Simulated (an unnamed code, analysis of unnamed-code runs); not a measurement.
## Vibrations at H_i in AlAs (F-43m)

Aim: the vibrational modes that H_i brings to AlAs (F-43m) at charge 0. Model: a cell of 54 host atoms with 1 H put in, relaxed beforehand.

Program: the unnamed code. Level of theory: plane-wave PAW DFT, PBE; finite-displacement force constants among the atoms nearest to a defect, the others at rest; PAW set soft_1. Results are calculated unless marked as measured.

**1. The starting structure**

The cell holds 55 atoms: 27 Al, 27 As and 1 H. Its edges and angles: a = 12.150 Å, b = 12.150 Å, c = 12.150 Å, α = 60.0°, β = 60.0°, γ = 60.0°. It derives from AlAs (space group F-43m). Nearest the centre at fractional (0.375, 0.375, 0.542): H55 at 0.13 Å, Al29 at 1.56 Å, As28 at 1.88 Å, As12 at 3.18 Å, As30 at 3.18 Å, As24 at 3.18 Å, Al33 at 3.24 Å, Al27 at 3.24 Å.

The cell's shortest repeat is 12.2 Å.

**2. Vibrational modes, charge 0, moment 1**

Displacing only the atoms next to the defect is far cheaper than the whole cell and serves for modes that stay there; each atom costs up to six self-consistent solves.

The 6 atoms nearest to the defect's light atom are displaced in turn, the others stay at rest.

phon.q0_M1/input.yaml reads:

```yaml
crystal:
  lattice:
    - [0.0, 8.59147359, 8.59147359]
    - [8.59147359, 0.0, 8.59147359]
    - [8.59147359, 8.59147359, 0.0]
  atoms:
    - { symbol: Al, position: [-0.00031928869, -0.00113595052, 0.00280432464] }
    - { symbol: As, position: [0.08311811319, 0.08231844142, 0.08579203993] }
    - { symbol: Al, position: [-0.00059724469, -0.00142028366, 0.3357388149] }
    - { symbol: As, position: [0.08291992299, 0.08210010427, 0.41899199683] }
    - { symbol: Al, position: [-0.0003309631, -0.00116205464, 0.66875322238] }
    - { symbol: As, position: [0.08267300323, 0.0818491549, 0.75266179538] }
    - { symbol: Al, position: [0.0009436182, 0.33189285132, 0.00139007457] }
    - { symbol: As, position: [0.0831157118, 0.41488293882, 0.08579551397] }
    - { symbol: Al, position: [-0.00059928283, 0.33238771672, 0.33573971559] }
    - { symbol: As, position: [0.08377832266, 0.41540581527, 0.41872770563] }
    - { symbol: Al, position: [0.00050302693, 0.33116408649, 0.66868343846] }
    - { symbol: As, position: [0.07892234812, 0.41609818514, 0.75496940218] }
    - { symbol: Al, position: [-0.00031948338, 0.66476267441, 0.00280726337] }
    - { symbol: As, position: [0.08352277033, 0.74880422584, 0.08498293003] }
    - { symbol: Al, position: [0.00028996445, 0.66557898119, 0.33465659781] }
    - { symbol: As, position: [0.08378051554, 0.74819532857, 0.41872252051] }
    - { symbol: Al, position: [0.00050804225, 0.6657430634, 0.66868065843] }
    - { symbol: As, position: [0.08267014787, 0.74891359512, 0.75266493849] }
    - { symbol: Al, position: [0.33268883073, 0.00014228566, 0.00139341876] }
    - { symbol: As, position: [0.41568749084, 0.08231782973, 0.08579249312] }
    - { symbol: Al, position: [0.3332087553, -0.00142164153, 0.33573843131] }
    - { symbol: As, position: [0.41622302739, 0.08295246752, 0.41873232164] }
    - { symbol: Al, position: [0.33199597362, -0.00033232384, 0.66868565693] }
    - { symbol: As, position: [0.41693969541, 0.07807183562, 0.75497872829] }
    - { symbol: Al, position: [0.33268528359, 0.33188900743, 0.00139059649] }
    - { symbol: As, position: [0.417863456, 0.4170645341, 0.0776820136] }
    - { symbol: Al, position: [0.33319159727, 0.3323708168, 0.32368470722] }
    - { symbol: As, position: [0.4386516849, 0.4378253261, 0.35180078658] }
    - { symbol: Al, position: [0.32292160871, 0.32206894499, 0.69900203008] }
    - { symbol: As, position: [0.41692749632, 0.4161013061, 0.75496768852] }
    - { symbol: Al, position: [0.33358300059, 0.66634105342, -0.00014813977] }
    - { symbol: As, position: [0.41787187492, 0.75349939459, 0.07767913117] }
    - { symbol: Al, position: [0.33319427287, 0.67685315327, 0.3236811565] }
    - { symbol: As, position: [0.41622391948, 0.74819292798, 0.41873393838] }
    - { symbol: Al, position: [0.33198767801, 0.66574333568, 0.66868793035] }
    - { symbol: As, position: [0.41674274581, 0.74984022842, 0.74967160082] }
    - { symbol: Al, position: [0.6655642417, -0.00113427924, 0.00281530025] }
    - { symbol: As, position: [0.7496185221, 0.08271584241, 0.08497688388] }
    - { symbol: Al, position: [0.6663977985, -0.00051734051, 0.33464965005] }
    - { symbol: As, position: [0.74901926174, 0.08295991727, 0.41872236049] }
    - { symbol: Al, position: [0.66658365232, -0.0003176729, 0.66867908371] }
    - { symbol: As, position: [0.74974353657, 0.08184424864, 0.75267300678] }
    - { symbol: Al, position: [0.66714057025, 0.3327748537, -0.0001393286] }
    - { symbol: As, position: [0.75429606267, 0.41706961602, 0.07768586349] }
    - { symbol: Al, position: [0.67767069318, 0.33238269206, 0.32368686168] }
    - { symbol: As, position: [0.74901932814, 0.41541398543, 0.41872552801] }
    - { symbol: Al, position: [0.66656786517, 0.33115813117, 0.66868698374] }
    - { symbol: As, position: [0.750669023, 0.41589606034, 0.74968026747] }
    - { symbol: Al, position: [0.66714715754, 0.66634348527, -0.00014782909] }
    - { symbol: As, position: [0.74961567608, 0.74881047233, 0.08497528198] }
    - { symbol: Al, position: [0.66639573985, 0.66559077592, 0.33464838622] }
    - { symbol: As, position: [0.7501421211, 0.74932898942, 0.4173180112] }
    - { symbol: Al, position: [0.66691817687, 0.66607521838, 0.66703338913] }
    - { symbol: As, position: [0.75067787701, 0.749852079, 0.7496754987] }
    - { symbol: H, position: [0.37973251314, 0.37888097892, 0.52857308274] }
  host:
    repeats: [3, 3, 3]
    atoms:
      - { symbol: Al, position: [0.0, 0.0, 0.0] }
      - { symbol: As, position: [0.25, 0.25, 0.25] }
basis:
  ecutwfc: 420
  xc_grid: 2
hamiltonian:
  xc: pbe
  pseudopotentials: { kind: paw, paw: { folder: soft_1 } }
kpoints:
  mp_grid: { grid: [1, 1, 1] }
magnetization:
  spin_polarized: true
  initial_magnetization: 1
  spin_locking: { lock_magnetization: hard }
scf:
  occupations: { method: fermi_dirac, width: 0.01 }
  max_iter: 60
output: {}
checkpoint:
  read: "../q0_M1.relax_smeared.run"
  write: "../phon.q0_M1.run"
  compress: false
  write_wavefunctions: false
  write_every: 100000
phonons:
  supercell: [1, 1, 1]
  displaced_sites: [26, 27, 28, 32, 44, 54]
```

Run with:

```console
$ dft run input.yaml --threads 4 --pin off --max-ram 7536MiB --backend cpu --events-out ev --progress --plain --runs-dir out
```

Numbers of over 12 decimals in the logs are rounded to 6 here.

The program printed:

```text
[... repeated set-up lines and file paths are left out, and long positions are rounded to six places ...]
Warning: at least one further symmetry operation maps every atom of the structure, as the run holds it, onto an atom to within 2.69e-5 (fractional), and is not used: no operation is sought that the atoms, as the run holds them, miss by more than 2.00e-5, [...]
Engine: dft, aarch64-unknown-linux-gnu
Pseudopotentials: kind: paw
Pseudopotential: Al, paw, valence charge 3, recommended cutoff 420 eV (normal), soft_1/Al.paw
Pseudopotential: As, paw, valence charge 15, recommended cutoff 420 eV (normal), soft_1/As.paw
Pseudopotential: H, paw, valence charge 1, recommended cutoff 420 eV (normal), soft_1/H.paw
Functional definition: PBE
  parameter kappa = 0.804
  parameter beta = 0.066725
  exchange = pbe_x(kappa = kappa, mu = beta*pi^2/3)
  correlation = pbe_c(beta = beta)
Crystal: 55 atoms, lattice volume = 1268.332 Å³
Basis set: ecut = 420 eV, 24933 PW (Γ), exchange–correlation on 180×180×180 points (8 copies of the dense FFT grid, shifted against one another)
Bands: 299, of which v1, the nominal top of the filled ones, is band 244 counted from 1 (243 counted from 0)
Symmetry: 1 space group operations
k-points: 1
Non-local potential: Al, projectors of the file, l = 0: 2, l = 1: 2, l = 2: 1
Non-local potential: As, projectors of the file, l = 0: 2, l = 1: 2, l = 2: 3, l = 3: 1
Non-local potential: H, projectors of the file, l = 0: 2, l = 1: 1
PAW form: soft (Blöchl's): semilocal exchange-correlation on the pseudo side does not see the compensation charge
PAW one-centre angular grid: Al, 110 points (default); XC on 64 Gauss nodes
PAW one-centre angular grid: As, 590 points (default); XC on 64 Gauss nodes
PAW one-centre angular grid: H, 110 points (default); XC on 64 Gauss nodes
Initial density: read from a saved state, or passed on in memory by an earlier SCF of this step, an earlier step, the calling program or the single point that the run made first
Starting moments: Σ|m| = 1 μB on 55 of 55 sites; this step starts from the density that it was given
Initial wavefunctions: those read from a saved state, or passed on in memory by an earlier step or the calling program
Functional: x = pbe(κ = 0.804, μ = 0.219515), c = pbe(β = 0.066725)
iter 1 solved again at ethr=2.14e-12 eV; its pass at ethr=3.10e-3 eV (dr2=1.04e-8 eV) is discarded
SCF iter   1: F=—  HF=-145657.937280 eV  |F-HF|=—  |Δ(HF+E_count)|=         —  Δρ=4.66e-7 (↑4.66e-7 ↓4.40e-7)  dr2=1.04e-8  dr2_m=4.73e-10  M=1.000 μB ∫|m|=1.121 μB  β_m=0.30  ethr=2.14e-12  ⟨swp⟩=3.0  Hψ=1682  notcnv=0
preconditioner: auto → Resta (q_TF=auto, 2.326 Å⁻¹)  ε∞=4.7  [insulator: Δε(μ)=0.822 eV  Ē_g=7.966 eV  σ=0.010 eV  W_gap=1.00  n_scr=282 (ndim 8)  ℏωp=15.4 eV  f_vac=0.020  D(μ)=0.00/eV (n_scr^D=0)  ε∞_Penn≈4.7]
spin=Collinear: Resta preconditioning applied to the charge; magnetization (m = ρ↑ − ρ↓) channel mixes plain (no charge-response kernel on spin).
SCF iter   2: F=—  HF=-145657.937280 eV  |F-HF|=—  |Δ(HF+E_count)|=   3.90e-9  Δρ=3.69e-7 (↑3.69e-7 ↓3.46e-7)  dr2=6.92e-9  dr2_m=2.76e-10  M=1.000 μB ∫|m|=1.121 μB  β_m=0.65  ethr=2.14e-12  ⟨swp⟩=2.0  Hψ=1031  notcnv=0
SCF iter   3: F=—  HF=-145657.937280 eV  |F-HF|=—  |Δ(HF+E_count)|=   8.41e-9  Δρ=8.31e-8 (↑8.17e-8 ↓8.31e-8)  dr2=4.21e-10  dr2_m=2.43e-12  M=1.000 μB ∫|m|=1.121 μB  β_m=0.63  ethr=1.42e-12  ⟨swp⟩=2.0  Hψ=1084  notcnv=0
SCF iter   4: F=—  HF=-145657.937280 eV  |F-HF|=—  |Δ(HF+E_count)|=  2.62e-10  Δρ=4.11e-8 (↑4.11e-8 ↓3.93e-8)  dr2=7.64e-11  dr2_m=2.64e-12  M=1.000 μB ∫|m|=1.121 μB  β_m=0.82  ethr=1.00e-12  ⟨swp⟩=2.0  Hψ=1041  notcnv=0
SCF iter   5: F=-145657.937280 eV  HF=-145657.937280 eV  |F-HF|=8.73e-11  |Δ(HF+E_count)|=  8.73e-11  Δρ=1.03e-8 (↑1.03e-8 ↓9.20e-9)  dr2=4.54e-12  dr2_m=8.77e-14  M=1.000 μB ∫|m|=1.121 μB  ethr=1.00e-12  ⟨swp⟩=4.0  Hψ=1743  notcnv=0
[...]
SCF 12 converged in 8 iterations: F = -145657.937248 eV  dr2 = 2.21e-12
[...]
SCF 13 converged in 3 iterations: F = -145657.937245 eV  dr2 = 4.35e-12
[...]
SCF 14 converged in 8 iterations: F = -145657.937246 eV  dr2 = 1.83e-12
[...]
SCF 33 converged in 3 iterations: F = -145657.937251 eV  dr2 = 3.22e-12
[...]
SCF 34 converged in 8 iterations: F = -145657.937247 eV  dr2 = 1.81e-12
[...]
SCF 35 converged in 3 iterations: F = -145657.937245 eV  dr2 = 3.84e-12
[...]
SCF 36 converged in 8 iterations: F = -145657.937250 eV  dr2 = 1.89e-12
[...]
SCF 37 converged in 3 iterations: F = -145657.937252 eV  dr2 = 3.92e-12
SCF converged after 5 iterations
Magnetization: 1.0000 μB (244.0000 up, 243.0000 down)
Absolute magnetization: 1.1231 μB (∫|ρ↑−ρ↓|, with the PAW one-centre terms)
Spin contamination: 0.0027 ħ² per cell (⟨S²⟩ above its minimum at these occupations)
Per-site moments (μB) at R_I (Å): [(7.845681243866822e-5, 1.022568), (-0.000478964, 1.021319), (0.000752144, 1.022848), [... 52 left out ...]
Free energy (F): -145657.937280 eV
Harris-Foulkes:  -145657.937280 eV  (|F-HF|=8.73e-11)
Internal energy: -145657.937280 eV  (E = F + TS)
E sigma→0 (E₀):  -145657.937280 eV
Fermi energy:    6.993436 (↑ 7.144325, ↓ 6.543478) eV
--- Per-component energies (eV) ---
  E_band       = -7386.766198
  E_kinetic    = 3292.785856
  E_local      = -65192.408187  (includes V_loc(G=0)·N_el)
  E_nonlocal   = -10351.137040
  E_hartree    = 35398.232756
  E_xc         = -2930.859351
  E_vxc        = -2795.194569  (∫ρ·V_xc dr)
  E_paw        = -67043.948409  (= ΣΔE_a)
  E_vpaw       = -3137.276430  (= ΣTr[D̂ρ^β])
  E_aug_tail   = -0.001156  (compensation charges beyond the density's cutoff)
  E_ewald      = -38830.601750
  E_smearing   = -0.000000  (= −TS)
  E_closure    = 0.000000  (closes the sum)
  Σ components = -145657.937280   (vs F -145657.937280, Δ=0.00e0)
--- Forces (eV/Å), atoms counted from 1 ---
  atom   1  Al     0.00074756     0.00043220     0.00041383
  atom   2  As     0.00049158     0.00055965    -0.00143586
  [... 9 atoms left out ...]
  atom  12  As     0.00140216    -0.00238500    -0.00098659
  [... 3 atoms left out ...]
  atom  16  As    -0.00047902     0.00022443    -0.00014263
  [... 7 atoms left out ...]
  atom  24  As    -0.00231939     0.00089059    -0.00080491
  [... 2 atoms left out ...]
  atom  27  Al     0.00052204     0.00068445     0.00063197
  atom  28  As    -0.00060372    -0.00113714     0.00027458
  atom  29  Al    -0.00055523    -0.00098931     0.00140558
  atom  30  As     0.00112435     0.00103758     0.00185226
  [... 2 atoms left out ...]
  atom  33  Al    -0.00021245     0.00086726    -0.00031091
  [... 11 atoms left out ...]
  atom  45  Al     0.00014046     0.00025525    -0.00036011
  [... 9 atoms left out ...]
  atom  55  H      0.00062108     0.00054555    -0.00059040
  max |Σ_I F_I| component: 2.85e-7 eV/Å
--- Band table (eV) ---
  k-point 0 ↑: bands = ["-28.6930", "-28.6427", "-28.6427", "-28.5291", [... 291 left out ...] "11.4605", "11.9523", "11.9523", "11.9850"]
  k-point 0 ↓: bands = ["-28.6248", "-28.5874", "-28.5874", "-28.5169", [... 291 left out ...] "11.5768", "11.9619", "11.9620", "12.0081"]
--- Phonons: 36 displaced members + reference (amplitude 0.0025 Å, Σ member SCF iterations 198) ---
  symmetry images taken by strict's conditions (phonons.symmetry_images: auto; settled by no image being taken that strict refuses)
  force constants formed among 6 of 55 sites (Al 26, As 27, Al 28, Al 32, Al 44, H 54); the other 49 at rest. The modes move the named sites alone.
  the frequencies, the zero-point energy and the sums are of the block with the acoustic sum rule laid on its rows. Row sums over every site: 1.3e-4 eV/Å² at the most
  transpose residual: 5.7e-5 eV/Å²
  largest component of a force at the reference: 1.4e-3 eV/Å on a named site, 2.4e-3 eV/Å on a site at rest
  frequencies among the named sites at Γ of the cell (cm⁻¹): 92.57 122.98 122.99 290.20 295.10 304.74 304.76 316.93 316.94 318.63 329.15 329.19 348.64 352.85 352.89 473.34 473.37 1474.13
  unstable modes among the named sites: 0
  frequencies as built, with no sum rule (cm⁻¹): 92.57 122.98 122.99 290.20 295.10 304.74 304.76 316.93 316.94 318.62 329.14 329.19 348.63 352.85 352.89 473.31 473.38 1474.12
  zero-point energy: 0.410349 eV/cell   skipped modes (ω ≤ 0): 0
  not written: the harmonic force-constant file, the file of eigenvectors (these modes' are written with the force constants), the density of states and the dispersion, which are of every site
```

Wall time 11 min (4 threads of Arm Neoverse V2, shared host); peak memory 2.7 GiB; 42 min of CPU time.

Frequencies (cm⁻¹): 93, 123, 123, 290, 295, 305, 305, 317, 317, 319, 329, 329, 349, 353, 353, 473, 473, 1474.

The highest modes, neighbours within 0.3 cm⁻¹ together, with the atoms that hold the largest share of the mass-weighted motion:

```tsv
mode (cm⁻¹)	modes	mostly on	share
1474	1	H55	0.99
473	2	H55	0.94
353	2	3 Al atoms	0.78
349	1	3 Al atoms	0.99
329	2	4 Al atoms	0.96
319	1	4 Al atoms	1.00
317	2	4 Al atoms	0.98
```

Displacements in the mode at 1474 cm⁻¹, the longest set to 1:

```tsv
atom	x	y	z
H55	0.58	0.58	-0.58
```

The same force constants with one atom's mass changed (harmonic; one of equivalent atoms and modes; a selection: the three modes with most weight on each atom were tried, and rows pass where the shift fits the atom's share). 0.113 u is the muon, whose zero-point motion makes the harmonic value poor.

```tsv
atom	mass (u)	new mass (u)	mode (cm⁻¹)	with the new mass (cm⁻¹)	old over new
H55	1.008	0.113	1474	4375	0.337
H55	1.008	2.014	1474	1048	1.406
H55	1.008	2.014	473	362	1.306
H55	1.008	3.016	1474	862	1.711
```

**3. Summary of results**

```json
{
 "atoms displaced": "6",
 "highest modes": "1474, 473 (2 modes), 353 (2 modes), 349 cm⁻¹",
 "highest mode lies on": "H55, share 0.99"
}
```

**Reading.** The highest mode among the displaced atoms lies at 1474 cm⁻¹, with a share of 0.99 on H55. More than 3 % above the host's highest zone-centre mode (382 cm⁻¹, from a linear-response run of the host's unit cell, which may be at another functional or a lower cutoff, so it is good to some per cent) lie 1474 cm⁻¹ (H55), 473 cm⁻¹ (2 modes, H55). A mode above the host's spectrum can't spread into the crystal, and holding atoms can only lower the highest mode, so that one is local unless the host has higher modes off the zone centre. In the relaxed cell the nearest neighbours of H55 are Al29 at 1.69 Å, As28 at 1.75 Å and Al45 at 3.16 Å. Whether the electrons beyond those of H⁺ bind to the hydrogen or fill the cell's lowest conduction state wasn't tested here; in the second case these are the modes of H⁺ beside free electrons. Deuterium moves the 1474 cm⁻¹ mode to 1048 cm⁻¹, a ratio of 1.406 against √2 = 1.414 for a hydrogen on a fixed wall. Limits: harmonic modes at zero temperature, the far atoms held, one cell of 55 atoms sampled at the zone centre, and PBE's own bond lengths, which move frequencies by a few per cent.

[Logs are printed without paths, hosts, clocks, repeated set-up lines and the standing remarks that a program may print on its own settings, such as how far it seeks lower states.]

[Hosts, paths, dates, database ids (printed as entryN), source tags and the programs' standing remarks are cut or masked in the printed files.]

[For some hosts the program warned that the k-mesh of the response run may be too coarse for force constants and the static dielectric constant; such warnings are not shown here.]
